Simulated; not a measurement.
## MgS (Fm-3m):H_S, thermodynamic levels from a 54-atom cell

Aim: at which Fermi levels does H_S in MgS (Fm-3m) change its charge? The model is a cell of 54 host atoms with 1 S taken out and 1 H put in.

Method: place-levels on PBEsol runs: charge-transition levels and formation energies with image-charge correction and potential alignment at the atomic sites.

Report form: the programs' logs are mostly left out.

## Step 1: The structure

The cell holds 54 atoms: 27 Mg, 26 S and 1 H. Cell: a = 10.992 Å, b = 10.992 Å, c = 10.992 Å, α = 60.0°, β = 60.0°, γ = 60.0°. It derives from MgS (space group Fm-3m). Nearest the centre at fractional (0.500, 0.500, 0.500): H28 at 0.00 Å, Mg51 at 2.59 Å, Mg47 at 2.59 Å, Mg35 at 2.59 Å, Mg45 at 2.59 Å, Mg29 at 2.59 Å, Mg33 at 2.59 Å, S26 at 3.66 Å.

Structure file:

```xyz
54
Lattice="0.0000 7.7729 7.7729 7.7729 0.0000 7.7729 7.7729 7.7729 0.0000" Properties=species:S:1:pos:R:3 pbc="T T T"
Mg    0.0000    0.0000    0.0000
S     2.5910    2.5910    2.5910
Mg    2.5910    2.5910    0.0000
S     5.1819    5.1819    2.5910
Mg    5.1819    5.1819    0.0000
S     7.7729    7.7729    2.5910
Mg    2.5910    0.0000    2.5910
S     5.1819    2.5910    5.1819
Mg    5.1819    2.5910    2.5910
S     7.7729    5.1819    5.1819
Mg    7.7729    5.1819    2.5910
S    10.3638    7.7729    5.1819
Mg    5.1819    0.0000    5.1819
S     7.7729    2.5910    7.7729
Mg    7.7729    2.5910    5.1819
S    10.3638    5.1819    7.7729
Mg   10.3638    5.1819    5.1819
S    12.9548    7.7729    7.7729
Mg    0.0000    2.5910    2.5910
S     2.5910    5.1819    5.1819
Mg    2.5910    5.1819    2.5910
S     5.1819    7.7729    5.1819
Mg    5.1819    7.7729    2.5910
S     7.7729   10.3638    5.1819
Mg    2.5910    2.5910    5.1819
S     5.1819    5.1819    7.7729
Mg    5.1819    5.1819    5.1819
H     7.7729    7.7729    7.7729
Mg    7.7729    7.7729    5.1819
S    10.3638   10.3638    7.7729
Mg    5.1819    2.5910    7.7729
S     7.7729    5.1819   10.3638
Mg    7.7729    5.1819    7.7729
S    10.3638    7.7729   10.3638
Mg   10.3638    7.7729    7.7729
S    12.9548   10.3638   10.3638
Mg    0.0000    5.1819    5.1819
S     2.5910    7.7729    7.7729
Mg    2.5910    7.7729    5.1819
S     5.1819   10.3638    7.7729
Mg    5.1819   10.3638    5.1819
S     7.7729   12.9548    7.7729
Mg    2.5910    5.1819    7.7729
S     5.1819    7.7729   10.3638
Mg    5.1819    7.7729    7.7729
S     7.7729   10.3638   10.3638
Mg    7.7729   10.3638    7.7729
S    10.3638   12.9548   10.3638
Mg    5.1819    5.1819   10.3638
S     7.7729    7.7729   12.9548
Mg    7.7729    7.7729   10.3638
S    10.3638   10.3638   12.9548
Mg   10.3638   10.3638   10.3638
S    12.9548   12.9548   12.9548
```

The host's dielectric constants go in as inputs: 5.53 for the electrons alone, 14.81 with the ions, from a response run on this crystal (DFPT, PBEsol) at that run's own cell.

The cell's shortest repeat is 11.0 Å.

## Step 2: The runs of each charge state

Levels follow from differences of total energies between charge states, each relaxed by itself.

Random displacements of about 0.05 Å break the site symmetry at the start, so that the relaxation can reach a distorted minimum if there is one. Forces are taken at one point at (¼, ¼, ¼). The cell holds 1 electron more than the neutral one, with a uniform background that keeps it neutral on the whole.

The sampling was tested on the host first: at the k-points planned (1x1x1 shifted 0.25 0.25 0.25) its energy lies 0.060 eV an atom from the dense-mesh value, so the final energies take a denser sampling.

One of the inputs; charge, spin and start change from state to state.

qm1.relax/input.yaml reads:

```yaml
crystal:
  lattice:
    - [0.0, 2.59095128, 2.59095128]
    - [2.59095128, 0.0, 2.59095128]
    - [2.59095128, 2.59095128, 0.0]
  atoms:
    - { symbol: Mg, position: [0.0, 0.0, 0.0] }
    - { symbol: S, position: [0.5, 0.5, 0.5] }
  supercell: [3, 3, 3]
  defects: [{ substitution: { at: 27, symbol: H } }]
total_charge: -1
basis:
  ecutwfc: 420
  xc_grid: 2
hamiltonian:
  xc: pbesol
kpoints:
  mp_grid: { grid: [1, 1, 1], shift: [0.25, 0.25, 0.25] }
scf:
  occupations: { method: fixed }
  max_iter: 100
output:
  forces: true
  charged_corrections: { epsilon: 5.53, static_epsilon: 14.81 }
relax:
  f_tol: 0.02
  max_steps: 80
  random_displacement: { amplitude: 0.05, seed: 3833 }
checkpoint:
  write: "../qm1.relax.run"
  compress: false
  write_wavefunctions: true
  write_every: 100000
```

Run with:

```bash
$ dft run input.yaml --threads 4 --pin off --max-ram 7536MiB --backend cpu --events-out ev --progress --plain --runs-dir out
```

Defect states can disperse in a cell of this size, so the energy is taken again at a 2×2×2 shifted mesh, on the relaxed structure.

The run of this state that the levels use, under PBEsol:

qm1.point/input.yaml reads:

```yaml
crystal:
  checkpoint: "../qm1.relax.run"
  host: checkpoint
total_charge: -1
basis:
  ecutwfc: 420
  xc_grid: 2
hamiltonian:
  xc: pbesol
kpoints:
  mp_grid: { grid: [2, 2, 2], shift: [0.5, 0.5, 0.5] }
scf:
  occupations: { method: fermi_dirac, width: 0.01 }
  max_iter: 100
output:
  forces: true
  eigenvalues: true
  charged_corrections:
    epsilon: 5.53
    static_epsilon: 14.81
    defect_position: [0.5, 0.5, 0.5]
  eigenstates: { localisation: true }
  populations: true
  band_densities: [{ bands: [v1, v1] }, { bands: [c1, c1] }]
  write_density: true
  write_potential: true
  volumetric_format: npy
checkpoint:
  read: "../qm1.relax.run"
  write: "../qm1.point.run"
  compress: false
  write_wavefunctions: false
  write_every: 100000
```

Relaxations under PBEsol at one point at (¼, ¼, ¼); times on 4 threads of Arm Neoverse V2, shared host:

```csv
charge,moment (μB),occupations,outcome,steps,largest displacement against the far atoms (Å),time
−1,0,fixed,converged,12,1.39,81 s
0,1,fixed,converged,9,0.96,2.4 min
+1,0,fixed,converged,5,0.07,39 s
+2,1,fixed,converged,6,0.07,1.9 min
```

Single points under PBEsol at a 2×2×2 shifted mesh; times on 4 threads of Arm Neoverse V2, shared host:

```csv
charge,moment (μB),occupations,outcome,time
−1,0,fermi-dirac,converged,74 s
0,1,fermi-dirac,converged,2.2 min
+1,0,fermi-dirac,converged,69 s
+2,1,fermi-dirac,converged,2.3 min
```

Distances (Å) from H28 to the nearest atoms after relaxation with PBEsol:

```csv
charge,moment (μB),1.,2.,3.,4.,5.,6.
−1,0,Mg 1.93,Mg 1.93,Mg 1.94,S 2.74,S 2.74,S 2.74
0,1,Mg 2.07,Mg 2.07,Mg 2.07,S 2.99,S 2.99,S 2.99
+1,0,Mg 2.61,Mg 2.61,Mg 2.62,Mg 2.69,Mg 2.69,Mg 2.70
+2,1,Mg 2.60,Mg 2.61,Mg 2.63,Mg 2.65,Mg 2.67,Mg 2.68
```

## Step 3: place-levels, PBEsol

A charged cell interacts with its images and the background, and its potential has another zero than the host's. place-levels removes the first by a point-charge model, screened by the static dielectric constant since the ions have relaxed around the charge, and the second by comparing potentials at atoms far from the defect.

The host is a run of the defect-free crystal in the same cutoffs, grids and k-points, so that basis and sampling errors cancel in part in the differences. The host is run in a cell of 2 atoms on a matching mesh. Its band edges are searched through the zone by a band path, so the gap is smaller than, or equal to, that on the mesh. Chemical potentials are energies per atom of S (S12 rings, Pnnm, not the stable S8 form) and H (H2 molecule), run with the same functional and cutoff.

levels.point.yaml reads:

```yaml
host:
  run: host.point.run
states: [qm1.point.run, q0_M1.point.run, qp1.point.run, qp2_M1.point.run]
geometry_from:
  qm1.point.run: qm1.relax.run
  q0_M1.point.run: q0_M1.relax.run
  qp1.point.run: qp1.relax.run
  qp2_M1.point.run: qp2_M1.relax.run
chemical_potentials:
  S:
    energy: -884.879081
    dataset: "<sha256 of the dataset>"
  H:
    energy: -15.609288
    dataset: "<sha256 of the dataset>"
epsilon: 5.53
static_epsilon: 14.81
vertical:
  - { from: qm1.point.run, to: qm1.point_neutral.run }
  - { from: qp1.point.run, to: qp1.point_neutral.run }
  - { from: qp2_M1.point.run, to: qp2_M1.point_neutral.run }
```

Run with:

```bash
$ dft place-levels levels.point.yaml -- --threads 4 --pin off --max-ram 7536MiB
```

It took 0.38 s on 4 threads of Arm Neoverse V2, shared host.

Under PBEsol the gap is 2.73 eV, (+2/+1) 0.00 (with band filling), (+1/0) 2.95 (outside the gap), (0/−1) 2.95 (outside the gap) eV.

Levels between the charges placed, in eV above the valence top:

```csv
,gap (eV),(+2/+1),(+1/0),(0/−1)
PBEsol,2.73,0.00,2.95,2.95
```

Corrections by state:

```csv
charge,moment (μB),image terms and alignment (eV),band filling (eV),ε used,"over the lowest of its charge, as the program ranks them, band filling apart (eV)"
+2,1.0,0.056,-0.442,14.81,0.000
+1,0.0,-0.066,-,14.81,0.000
0,1.0,0.000,-,-,0.000
−1,0.0,0.319,-,14.81,0.000
```

The charged structures listed were also run neutral, and place-levels reads from each pair, by the potential or the spins, how wide the charge is by which they differ; that can be the carrier of either run.

```csv
charge,rms radius (Å),spread where it is widest against the cell (Å),wide from (Å),reading
+2,7.1,4.30,1.55,wide
+1,5.1,2.97,1.55,wide
−1,1.6,0.93,1.55,narrow
```

The neutral runs of these pairs need not share the spin of the lowest neutral state, and very wide values only mean spread over the cell.

From the program's caveats on the states, each cut to its opening words:

- charge +2 (1 μB): it parts from the run at its places by a charge that spreads by about 4.3 Å along one vector (1.6 Å or more is wide), by its potential at epsilon 5.53, taken [...]
- charge +2 (1 μB): a band-filling correction moves a carrier to the host's band edge, which changes its energy by -0.442 eV
- charge +2 (1 μB), +1, 0 (1 μB), −1: its alignment with the host at atomic sites is doubtful: the cell is too small to show whether the defect's potential has decayed: take a larger one
- charge +2 (1 μB): its moments are held at its close (magnetization.spin_locking), by a field of 0.025 eV a Bohr magneton, and its energy and levels are of the state that this [...]
- charge +1: it parts from the run at its places by a charge that spreads by about 3 Å along one vector (1.6 Å or more is wide), by its potential at epsilon 5.53, taken for [...]

The host's formation energy from the elements is -1.493 eV per atom; it sets how far the chemical potentials can move.

Limit set by the element alone; other compounds of these elements are not counted. Chemical potentials from the elements' reference states: Mg 0.00 eV, S -2.99 eV, H 0.00 eV. Formation energy by charge state (Mg-rich; gap 2.73 eV):

```csv
charge,at valence top (eV),at conduction bottom (eV),correction included (eV)
+2,-1.42,4.03,-0.39
+1,-1.42,1.31,-0.07
0,1.54,1.54,0.00
−1,4.49,1.76,0.32
```

Fermi level (eV), lowest formation energy (eV) and a bar from the least value:
```
     0.00      -1.42 
     0.25      -1.17 ###
     0.50      -0.92 #####
     0.74      -0.68 ########
     0.99      -0.43 ###########
     1.24      -0.18 ##############
     1.49       0.07 ################
     1.74       0.32 ###################
     1.98       0.56 ######################
     2.23       0.81 #########################
     2.48       1.06 ###########################
     2.73       1.31 ##############################
```

Limit set by the element alone; other compounds of these elements are not counted. Chemical potentials from the elements' reference states: S 0.00 eV, Mg -2.99 eV, H 0.00 eV. Formation energy by charge state (S-rich; gap 2.73 eV):

```csv
charge,at valence top (eV),at conduction bottom (eV),correction included (eV)
+2,1.57,7.02,-0.39
+1,1.57,4.29,-0.07
0,4.52,4.52,0.00
−1,7.47,4.74,0.32
```

(Fermi level (eV), lowest formation energy (eV)): (0.00, 1.57), (0.25, 1.81), (0.50, 2.06), (0.74, 2.31), (0.99, 2.56), (1.24, 2.80), (1.49, 3.05), (1.74, 3.30), (1.98, 3.55), (2.23, 3.80), (2.48, 4.05), (2.73, 4.29)

## Step 4: Placing the levels, r2SCAN

r2SCAN on the same structure is run to see how far the result rests on the functional, though not on the errors that semilocal functionals share.

qm1.r2scan/input.yaml reads:

```yaml
crystal:
  checkpoint: "../qm1.relax.run"
  host: checkpoint
total_charge: -1
basis:
  ecutwfc: 500
  xc_grid: 2
hamiltonian:
  xc: r2scan
kpoints:
  mp_grid: { grid: [2, 2, 2], shift: [0.5, 0.5, 0.5] }
scf:
  occupations: { method: fermi_dirac, width: 0.01 }
  max_iter: 100
output:
  forces: true
  eigenvalues: true
  charged_corrections:
    epsilon: 5.53
    static_epsilon: 14.81
    defect_position: [0.5, 0.5, 0.5]
checkpoint:
  write: "../qm1.r2scan.run"
  compress: false
  write_wavefunctions: false
  write_every: 100000
```

Elapsed: 75 s, on 4 threads; peak memory 5.6 GiB.

levels.r2scan.yaml reads:

```yaml
host:
  run: host.r2scan.run
states: [qm1.r2scan.run, q0_M1.r2scan.run, qp1.r2scan.run, qp2_M1.r2scan.run]
geometry_from:
  qm1.r2scan.run: qm1.relax.run
  q0_M1.r2scan.run: q0_M1.relax.run
  qp1.r2scan.run: qp1.relax.run
  qp2_M1.r2scan.run: qp2_M1.relax.run
chemical_potentials:
  S:
    energy: -905.805179
    dataset: "<sha256 of the dataset>"
  H:
    energy: -15.945667
    dataset: "<sha256 of the dataset>"
```

Run with:

```bash
$ dft place-levels levels.r2scan.yaml -- --threads 4 --pin off --max-ram 7536MiB
```

The job ended after 0.2 s (4 threads).

Under r2SCAN the gap is 3.49 eV, (+2/+1) 0.00 (with band filling), (+1/0) 3.35, (0/−1) 3.51 (outside the gap) eV; the stage before (PBEsol) gave a gap of 2.73 eV and levels within 0.56 eV of these.

## Step 5: A changed set-up

A choice is tested by changing it alone.

levels.try0.yaml is levels.point.yaml with these lines changed:

```diff
-epsilon: 5.53
-static_epsilon: 14.81
+epsilon: 7.35
+static_epsilon: 19.7
```

Run with:

```bash
$ dft place-levels levels.try0.yaml -- --threads 4 --pin off --max-ram 7536MiB
```

The job ended after 0.38 s (4 threads of Arm Neoverse V2, shared host).

The change: dielectric constants a third too high.

Levels in eV above the valence top; the changed ones are not the defect's:

```csv
,gap (eV),(+2/+1),(+1/0),(0/−1)
changed,2.73,0.00,2.98,2.93
as set up,2.73,0.00,2.95,2.95
```

The largest shift is 0.02 eV, band-filling terms included.

## Step 6: What a wrong or other choice does

In this try the input is made faulty on purpose, to show what that does.

levels.try1.yaml is levels.point.yaml with these lines changed:

```diff
-static_epsilon: 14.81
+static_epsilon: 5.53
```

Run with:

```bash
$ dft place-levels levels.try1.yaml -- --threads 4 --pin off --max-ram 7536MiB
```

Wall time 0.37 s (4 threads of Arm Neoverse V2, shared host).

The change: the electronic dielectric constant for relaxed ions.

Levels in eV above the valence top; the changed ones are not the defect's:

```csv
,gap (eV),(+2/+1),(+1/0),(0/−1)
changed,2.73,0.00,2.79,3.11
as set up,2.73,0.00,2.95,2.95
```

The largest shift is 0.16 eV, band-filling terms included.

## Step 7: Side by side

Levels between neighbouring charges, in eV above each run's own valence top:

```csv
,gap (eV),(+2/+1),(+1/0),(0/−1),CPU time a state at this stage (restarts are quicker than cold starts)
"PBEsol, 2×2×2 shifted mesh",2.73,0.00,2.95,2.95,6.5 min
"r2SCAN on PBEsol structures, 2×2×2 shifted mesh",3.49,0.00,3.35,3.51,10 min
```

## Step 8: Results

| Property | Result |
| --- | --- |
| gap of the host | 2.73 eV (PBEsol) |
| level (plus 2/plus 1) | 0.00 eV above the valence top (-0.44 eV above the valence top without the band-filling term) |
| level (plus 1/0) | 2.95 eV above the valence top, past the conduction bottom, not a change between lowest states |
| level (0/minus 1) | 2.95 eV above the valence top, past the conduction bottom, not a change between lowest states |
| lowest of the charges placed, just above the valence top (0.02 eV) | +1 |
| lowest of the charges placed, just below the conduction bottom (0.02 eV) | +1 |
| lowest formation energy at mid-gap of the charges run, Mg-rich | -0.06 eV |
| lowest formation energy at mid-gap of the charges run, S-rich | 2.93 eV |

What this shows: Of the charges placed (−1, 0, +1 and +2), +1 is the lowest from 0.02 eV above the valence top to 0.02 eV below the conduction bottom, a gap of 2.73 eV. States placed: +2 at 1 μB; +1 at 0 μB; 0 at 1 μB; −1 at 0 μB. Other spin states or structures, where not listed, weren't placed. The program finds carriers beyond a band edge of the host and adds a band-filling term at charge +2 (-0.44 eV); steps to such a charge show no bound level, and a defect level inside a band would be read the same way. At charge −1 and 0 the atom put in ends up to 1.4 Å from its starting place, so the name tells the start alone and the levels can join different sites. H is taken at its element; compounds, which aren't counted here, bound the chemical potentials and would shift these formation energies. The program doubts the alignment of potentials for at least one state, a sign that the cell is small. Keep in mind: PBEsol makes the gap too small and tends to spread out bound carriers.

[Logs are printed without paths, hosts, clocks, repeated set-up lines and the standing remarks that a program may print on its own settings, such as how far it seeks lower states.]

[Hosts, paths, dates, database ids (printed as entryN), source tags and the programs' standing remarks are cut or masked in the printed files.]

[Where a table of states has a column of steps, it counts the stored structures, which are thinned; the runs took as many ionic steps or more.]

[A defect's name tells the site on which it was built; relaxed atoms can leave that site.]

[For some hosts the program warned that the k-mesh of the response run may be too coarse for force constants and the static dielectric constant; such warnings are not shown here.]
